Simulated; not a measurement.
# BP (F-43m): H_i (bond centre, by P), q = −1, part 2 of 2

How does the lattice of BP (F-43m) respond to H_i (bond centre, by P) at charge −1, and which states lie at the filling edge? The model is a cell of 54 host atoms with 1 H put in.

Plane-wave PAW DFT, r2SCAN; relaxation and single points of a defect supercell at fixed charge in a uniform background.

So far. Step 2 (Relaxing the atoms, r2SCAN): Among the bonds that opened: P10–B35 1.96 to 2.78 Å.

## 3. Levels and charges at this geometry

Level of this step: plane-wave PAW DFT, r2SCAN; single point of a charged defect supercell on the structure relaxed with r2SCAN; PAW set soft_1.

This run also reports how far each state near the gap is spread, and the spin density at the nuclei.

File qm1_M2.point/input.yaml:

```yaml
crystal:
  checkpoint: "../qm1_M2.relax.run"
  host: checkpoint
total_charge: -1
basis:
  ecutwfc: 500
  xc_grid: 2
hamiltonian:
  xc: r2scan
  pseudopotentials: { kind: paw, paw: { folder: soft_1 } }
kpoints:
  mp_grid: { grid: [2, 2, 2], shift: [0.5, 0.5, 0.5] }
magnetization:
  spin_polarized: true
  initial_magnetization: 2
  spin_locking: { lock_magnetization: hard }
scf:
  occupations: { method: fixed }
  max_iter: 100
output:
  forces: true
  eigenvalues: true
  charged_corrections:
    epsilon: 9.31
    static_epsilon: 9.42
    defect_position: [0.291667, 0.625, 0.625]
  eigenstates: { localisation: true }
  populations: true
  efg: {}
checkpoint:
  read: "../qm1_M2.relax.run"
  write: "../qm1_M2.point.run"
  compress: false
  write_wavefunctions: false
  write_every: 100000
```

On the command line:

```console
> dft run input.yaml --threads 4 --pin off --max-ram 7536MiB --backend cpu --events-out ev --progress --plain --runs-dir out
```

Numbers of over 12 decimals in the logs are rounded to 6 here.

The program printed:

```text
[...]
crystal.checkpoint: the structure is that of <dir>, a `relax` run, at its step 9: its result, under r2scan at a charge of -1 e; 55 atoms read, 0 with a starting moment; crystal.structure_sha256 for this input is
[...]
Crystal: 55 atoms, lattice volume = 630.129 Å³
Basis set: ecut = 500 eV, 16049 PW (Γ), exchange–correlation on 144×144×144 points (8 copies of the dense FFT grid, shifted against one another)
Bands: 165, of which v1, the nominal top of the filled ones, is band 109 counted from 1 (108 counted from 0)
Symmetry: 1 space group operations
[...]
k-points: 4 of 8 (time reversal used)
[...]
Stability of the state it starts from, as read at its close in the collinear treatment: not read, because the mixer in use, unlike msr1, does not test its closes by its own steps (another_mixer); its run was given moments
Starting moments: Σ|m| = 2 μB on 55 of 55 sites; this step starts from the density that it was given
[...]
SCF iter   1: F=—  HF=-24752.780898 eV  |F-HF|=—  |Δ(HF+E_count)|=         —  Δρ=3.31e-7 (↑3.25e-7 ↓3.31e-7)  dr2=3.51e-9  dr2_τ=7.12e-12  dr2_m=2.85e-12  M=2.000 μB ∫|m|=2.079 μB  β_m=1.20  ethr=5.14e-12  ⟨swp⟩=3.2  Hψ=3095  notcnv=0
[...]
SCF iter   2: F=-24752.780898 eV  HF=-24752.780898 eV  |F-HF|=2.36e-10  |Δ(HF+E_count)|=  1.13e-10  Δρ=2.53e-7 (↑2.53e-7 ↓2.52e-7)  dr2=2.19e-9  dr2_τ=3.74e-12  dr2_m=1.05e-13  M=2.000 μB ∫|m|=2.079 μB  ethr=1.61e-12  ⟨swp⟩=1.0  Hψ=1352  notcnv=0
SCF 1 converged in 2 iterations: F = -24752.780898 eV  dr2 = 2.19e-9
[...]
this state was not tested for a lower state beside it, because the mixer in use, unlike msr1, does not test its closes by its own steps (another_mixer; see scf.mixing.algorithm and scf.lower_state_search)
SCF converged after 2 iterations
Magnetization: 2.0000 μB (110.0000 up, 108.0000 down)
Absolute magnetization: 2.0820 μB (∫|ρ↑−ρ↓|, with the PAW one-centre terms)
[...]
Per-site moments (μB) at R_I (Å): [(0.00570712, 0.808529), (0.00490435, 0.810353), (0.00624796, 0.808639), [... 52 left out ...]
Free energy (F): -24752.780898 eV
[...]
Internal energy: -24752.780898 eV  (E = F + TS)
E sigma→0 (E₀):  -24752.780898 eV
Fermi energy:    10.793851 (↑ 10.978239, ↓ 8.953489) eV
[...]
--- Forces (eV/Å), atoms counted from 1 ---
  atom   1  B     -0.00007160    -0.00007635     0.00008474
  atom   2  P     -0.00009866     0.00059647    -0.00011982
  [... 7 atoms left out ...]
  atom  10  P     -0.00099403    -0.00200421     0.00046501
  [... 1 atom left out ...]
  atom  12  P     -0.00052614     0.00041939     0.00006895
  [... 3 atoms left out ...]
  atom  16  P     -0.00028198    -0.00081430    -0.00018994
  atom  17  B      0.00007570    -0.00051271     0.00070687
  [... 10 atoms left out ...]
  atom  28  P      0.00007225    -0.00019076    -0.00099114
  atom  29  B     -0.00036239     0.00095123     0.00013596
  [... 3 atoms left out ...]
  atom  33  B      0.00093090     0.00028491    -0.00018087
  [... 1 atom left out ...]
  atom  35  B      0.00017635     0.00093536     0.00143881
  [... 11 atoms left out ...]
  atom  47  B      0.00009782    -0.00021950    -0.00011858
  [... 7 atoms left out ...]
  atom  55  H     -0.00010212     0.00094379    -0.00150677
  max |Σ_I F_I| component: 5.40e-3 eV/Å
--- PAW observables at the nuclei: V_zz in 10²¹ V/m², potentials from the cell's mean, atoms counted from 1 ---
  [... 18 lines on atoms farther from the defect left out ...]
  atom  10  P  V_zz =    +3.828597   η = 0.0014   by run symmetry: allowed
            electrostatic potential = -1495.404739 V   contact ρ = 16085.648282 e/Å³   contact ρ_s (e/Å³): all electrons +1.774698, valence +1.635466
  [... 2 lines on atoms farther from the defect left out ...]
  atom  12  P  V_zz =    -1.100264   η = 0.4871   by run symmetry: allowed
[...]
atom  16  P  V_zz =    -1.099357   η = 0.4827   by run symmetry: allowed
[...]
atom  17  B  V_zz =    +0.161059   η = 0.9124   by run symmetry: allowed
[...]
atom  28  P  V_zz =    -1.097754   η = 0.4862   by run symmetry: allowed
[...]
atom  29  B  V_zz =    +0.160798   η = 0.9013   by run symmetry: allowed
[...]
atom  33  B  V_zz =    +0.161030   η = 0.9173   by run symmetry: allowed
[...]
atom  35  B  V_zz =    +0.252534   η = 0.0014   by run symmetry: allowed
[...]
atom  47  B  V_zz =    -0.061858   η = 0.6845   by run symmetry: allowed
[...]
atom  55  H  V_zz =    +2.665065   η = 0.0002   by run symmetry: allowed
[...]
--- Charged-cell corrections in eV (Makov–Payne, q = -1.000 e, ε = 9.310 of the electrons, 9.420 with the ions) ---
[...]
E_corr1          = +0.260537  (monopole, q²α_M/2εL)
  F Makov-Payne    = n/a  (the rows are of the electrons' constant alone; dft place-levels tells what screens the charge)
[...]
--- Band table (eV; the first three rows and the last of 8) ---
[...]
[... further k-points left out ...]
--- Löwdin populations: 55 sites ---
  site symbol       q [e]    m [muB]
     0      B      3.6531     0.0170
     1      P      4.3133     0.0142
  [... 7 atoms left out ...]
     9      P      4.3481     0.5017
  [... 1 atom left out ...]
    11      P      4.2863     0.0107
  [... 3 atoms left out ...]
    15      P      4.2858     0.0106
    16      B      3.6765     0.0081
  [... 10 atoms left out ...]
    27      P      4.2861     0.0107
    28      B      3.6765     0.0080
  [... 3 atoms left out ...]
    32      B      3.6765     0.0082
  [... 1 atom left out ...]
    34      B      3.6342     0.2819
  [... 11 atoms left out ...]
    46      B      3.6537     0.0234
  [... 7 atoms left out ...]
    54      H      0.9606    -0.0123
  spilling = 0.009230 (of n_electrons = 218.000000)
```

It took 42 s on 4 threads of Intel Xeon Platinum 8259CL at 2.50GHz (Skylake/Cascade Lake), shared host; peak memory 3 GiB.

States next to the filling edge at the first k-point, on the run's own zero (eigenstates.tsv). The participation number counts the atoms that a state is spread over, of 55; bands count from 0.

```csv
spin,band,energy (eV),occupation,participation,largest share on,share
down,102,7.681,1.00,46.7,B13,0.03
down,103,8.004,1.00,52.3,B3,0.03
down,104,8.005,1.00,52.3,B7,0.03
down,105,8.193,1.00,54.2,B37,0.02
down,106,8.953,1.00,53.4,B23,0.02
down,107,8.954,1.00,53.4,B31,0.02
down,108,10.610,0.00,21.6,P10,0.16
down,109,11.054,0.00,54.2,P38,0.02
down,110,11.056,0.00,54.3,P38,0.02
down,111,11.198,0.00,46.2,B35,0.05
down,112,11.405,0.00,51.2,P30,0.03
up,104,7.973,1.00,52.9,B7,0.02
up,105,8.127,1.00,53.8,B37,0.02
up,106,8.922,1.00,53.4,B13,0.02
up,107,8.922,1.00,53.4,B31,0.02
up,108,9.849,1.00,10.8,P10,0.25
up,109,10.978,1.00,54.2,P38,0.02
up,110,11.002,0.00,54.2,P38,0.02
up,111,11.007,0.00,47.5,B35,0.06
up,112,11.334,0.00,50.3,P22,0.03
up,113,11.352,0.00,50.6,P52,0.03
up,114,11.443,0.00,50.7,B37,0.03
```

Under r2SCAN at the first k-point of a 2×2×2 shifted mesh, the highest filled state is spin up, spread over 54 of 55 atoms, and the lowest empty one, 0.37 eV below it, is spin down, spread over 22 of 55 atoms.

Valence electrons by atom (Löwdin), nearest atoms first, with the excess over far atoms of the same element, which can also hold differences between inequivalent host sites (the log counts sites from 0):

```csv
atom,distance from the centre (Å),electrons,excess
H55,0.09,0.961,-
B35,1.33,3.634,-0.021
P10,1.46,4.348,0.041
P28,2.51,4.286,-0.021
P12,2.52,4.286,-0.021
P16,2.52,4.286,-0.021
B29,2.53,3.677,0.022
B33,2.54,3.676,0.022
```

The largest moments in the atoms' spheres: P10 0.08, B35 0.05, B31 0.02, B53 0.02, B23 0.02, P46 0.01 μB.

Contact couplings A = (2/3) μ0 ge μB gN μN ρs / (2S h), for each element's most abundant magnetic isotope:

```csv
atom,isotope,distance from the centre (Å),contact spin density (e/Å³),A (MHz)
P10,31P,1.46,1.77,238.1
P8,31P,4.08,0.497,66.7
P46,31P,4.09,0.495,66.4
P4,31P,4.08,0.486,65.3
B35,11B,1.33,0.515,54.8
P22,31P,3.34,0.342,45.9
P14,31P,3.35,0.342,45.9
P48,31P,3.35,0.339,45.4
P32,31P,4.05,0.209,28.0
P54,31P,4.05,0.203,27.3
```

## 4. A twin run

The first relaxation is repeated from another random start, with a change in its input.

File qm1_M2.try0/input.yaml:

```yaml
crystal:
  lattice:
    - [0.0, 2.26818541, 2.26818541]
    - [2.26818541, 0.0, 2.26818541]
    - [2.26818541, 2.26818541, 0.0]
  atoms:
    - { symbol: B, position: [0.0, 0.0, 0.0] }
    - { symbol: P, position: [0.75, 0.75, 0.75] }
  supercell: [3, 3, 3]
  defects: [{ interstitial: { symbol: H, position: [0.291667, 0.625, 0.625] } }]
total_charge: -1
basis:
  ecutwfc: 500
  xc_grid: 2
hamiltonian:
  xc: r2scan
  pseudopotentials: { kind: paw, paw: { folder: soft_1 } }
kpoints:
  mp_grid: { grid: [2, 2, 2], shift: [0.5, 0.5, 0.5] }
magnetization:
  spin_polarized: true
  initial_magnetization: 2
  spin_locking: { lock_magnetization: hard }
scf:
  occupations: { method: cold, width: 0.3 }
  max_iter: 100
output:
  forces: true
  charged_corrections:
    epsilon: 9.31
    static_epsilon: 9.42
    defect_position: [0.291667, 0.625, 0.625]
relax:
  f_tol: 0.02
  max_steps: 40
  random_displacement: { amplitude: 0.05, seed: 5927 }
```

The program printed:

```text
[...]
Crystal: 55 atoms, lattice volume = 630.129 Å³
Basis set: ecut = 500 eV, 16049 PW (Γ), exchange–correlation on 144×144×144 points (8 copies of the dense FFT grid, shifted against one another)
Bands: 165, of which v1, the nominal top of the filled ones, is band 109 counted from 1 (108 counted from 0)
Symmetry: 1 space group operations
k-points: 4 of 8 (time reversal used)
[...]
Starting moments: Σ|m| = 2 μB on 55 of 55 sites
[...]
SCF iter   1: F=—  HF=-24755.615896 eV  |F-HF|=—  |Δ(HF+E_count)|=         —  Δρ=4.44e-2 (↑4.32e-2 ↓4.44e-2)  dr2=5.00e1  dr2_τ=1.50e0  dr2_m=5.34e-3  M=2.000 μB ∫|m|=2.000 μB  β_m=1.20  ethr=3.10e-3  ⟨swp⟩=9.0  Hψ=6992  notcnv=0
[...]
spin=Collinear: Kerker preconditioning applied to the charge; magnetization (m = ρ↑ − ρ↓) channel mixes plain (no charge-response kernel on spin).
SCF iter   2: F=—  HF=-24749.891560 eV  |F-HF|=—  |Δ(HF+E_count)|=    5.72e0  S|Δr|=   1.36e-5  Δρ=3.20e-2 (↑3.19e-2 ↓3.20e-2)  dr2=2.59e1  dr2_τ=5.72e-2  dr2_m=1.28e-4  M=2.000 μB ∫|m|=2.002 μB  β_m=1.20  ethr=3.10e-3  ⟨swp⟩=2.2  Hψ=2281  notcnv=0  defer=174  κ⁻¹=1.0e0(r=1)
[...]
SCF iter  13: F=-24745.447584 eV  HF=-24745.447584 eV  |F-HF|=1.46e-7  |Δ(HF+E_count)|=   3.54e-7  S|Δr|=  9.33e-10  Δρ=2.89e-6 (↑2.73e-6 ↓2.89e-6)  dr2=1.29e-7  dr2_τ=8.93e-9  dr2_m=7.32e-9  M=2.000 μB ∫|m|=2.010 μB  ethr=1.85e-10  ⟨swp⟩=1.0  Hψ=3210  notcnv=0
[...]
atom  29  B      0.00150324     0.00005830     0.00081527
  [... 3 atoms left out ...]
  atom  33  B      0.00132425     0.00045535    -0.00029396
  [... 1 atom left out ...]
  atom  35  B     -0.00070625    -0.00120318    -0.00000353
  [... 11 atoms left out ...]
  atom  47  B     -0.00152829     0.00051871    -0.00186898
  [... 7 atoms left out ...]
  atom  55  H      0.00302623     0.00040631     0.00103657
  max |Σ_I F_I| component: 4.20e-3 eV/Å
--- Charged-cell corrections in eV (Makov–Payne, q = -1.000 e, ε = 9.420) ---
[...]
E_corr1          = +0.257494  (monopole, q²α_M/2εL)
[...]
--- Band table (eV; the first three rows and the last of 8) ---
[...]
[... further k-points left out ...]
--- Relaxed structure (9 steps of the walk, 9 accepted, 0 SCFs on fresh bases) ---
  F+E_penalty+E_count = -24752.82030201 eV   max|allowed force component| = 3.765e-3 eV/Å
  atoms:
    - { symbol: B, position: [0.000262, -0.000214, 0.000290] }
    - { symbol: P, position: [0.250080, 0.249012, 0.249537] }
    [... 7 atoms left out ...]
    - { symbol: P, position: [0.229973, 0.562754, 0.563268] }
    [... 1 atom left out ...]
    - { symbol: P, position: [0.251215, 0.584061, 0.920920] }
    [... 3 atoms left out ...]
    - { symbol: P, position: [0.251215, 0.920374, 0.584571] }
    - { symbol: B, position: [-0.007124, 0.666479, 0.666984] }
    [... 10 atoms left out ...]
    - { symbol: P, position: [0.587612, 0.584055, 0.584559] }
    - { symbol: B, position: [0.333666, 0.325635, 0.666994] }
    [... 3 atoms left out ...]
    - { symbol: B, position: [0.333667, 0.666487, 0.326160] }
    [... 1 atom left out ...]
    - { symbol: B, position: [0.347977, 0.680746, 0.681292] }
    [... 11 atoms left out ...]
    - { symbol: B, position: [0.665818, 0.334128, 0.667117] }
    [... 7 atoms left out ...]
    - { symbol: H, position: [0.295955, 0.628281, 0.628967] }
[key lines of the parts left out:]
SCF converged after 2 iterations
Magnetization: 1.9999 μB (110.0000 up, 108.0001 down)
Free energy (F): -24752.818886 eV
Fermi energy:    10.801572 (↑ 11.064016, ↓ 9.996423) eV
```

Wall time 7.2 min (4 threads); peak memory 3.2 GiB; 28 min of CPU time.

The run converged with other settings, drawn as a test and not checked for convergence; the results below rest on the first set.

What was changed: wide smearing.

Its energy stands 0.038 eV below that of the sound run, in free energy, which holds the smearing's entropy term.

From the caveats of place-levels on the r2SCAN run of this state at a 2×2×2 shifted mesh, each cut to its opening words:

- charge −1 (2 μB): it parts from the run at its places by a charge that spreads by about 2.9 Å along one vector (1.4 Å or more is wide), by its potential at epsilon 9.31, taken [...]
- charge −1 (2 μB): its moments are held at its close (magnetization.spin_locking), by a field of 0.184 eV a Bohr magneton, and its energy and levels are of the state that this [...]
- charge −1 (2 μB): flagged: stability check not made

## 5. Outcome

```
charge                                                                 : −1
total moment                                                           : 2.00 μB, locked in the input
energy over the lowest state of this charge, uncorrected               : 0.44 eV
energy gained in the first finished relaxation of this state as set up : 11.29 eV, from the start as set up
largest displacement from the places given at the start                : 0.47 Å
neighbours of H55                                                      : B 1.23, P 1.55, P 2.45, P 2.45, P 2.46, B 2.60, B 2.60, B 2.60 Å
highest filled state at the first k-point                              : spin up, spread over 54 of 55 atoms
lowest empty state at the first k-point                                : 0.37 eV below it, spin down, spread over 22 of 55 atoms
```

In words: At charge −1 the cell relaxes by 11.29 eV from its start (a figure that depends in part on that start) in its first finished relaxation; after the last one (r2SCAN) atoms stand up to 0.47 Å from the places given at the start; at the first k-point the highest filled state is spread over 54 of 55 atoms and the lowest empty one lies 0.37 eV below it. place-levels (r2SCAN) holds charge −1 at 0 μB (lowest) and 2 μB (0.39 eV over the lowest), and puts (0/−1) at 1.53 eV above the valence top, with a gap of 1.41 eV. Another run of this charge, with another spin or start, lies 0.44 eV lower under r2SCAN at a 2×2×2 shifted mesh, so this is not the ground state. The energy fell by 11.292 eV from the randomly displaced start; against the sites as typed, P10 ends farthest off, by 0.47 Å, once the mean shift is taken out. Under r2SCAN the spin or a carrier reads as spread out; as far as it is, those hyperfine couplings shrink as the cell grows and aren't those of a centre alone. Limits: r2SCAN makes the gap too small and tends to spread out bound carriers.

[Logs are printed without paths, hosts, clocks, repeated set-up lines and the standing remarks that a program may print on its own settings, such as how far it seeks lower states.]

[Hosts, paths, dates, database ids (printed as entryN), source tags and the programs' standing remarks are cut or masked in the printed files.]

[A defect's name tells the site on which it was built; relaxed atoms can leave that site.]

[For some hosts the program warned that the k-mesh of the response run may be too coarse for force constants and the static dielectric constant; such warnings are not shown here.]
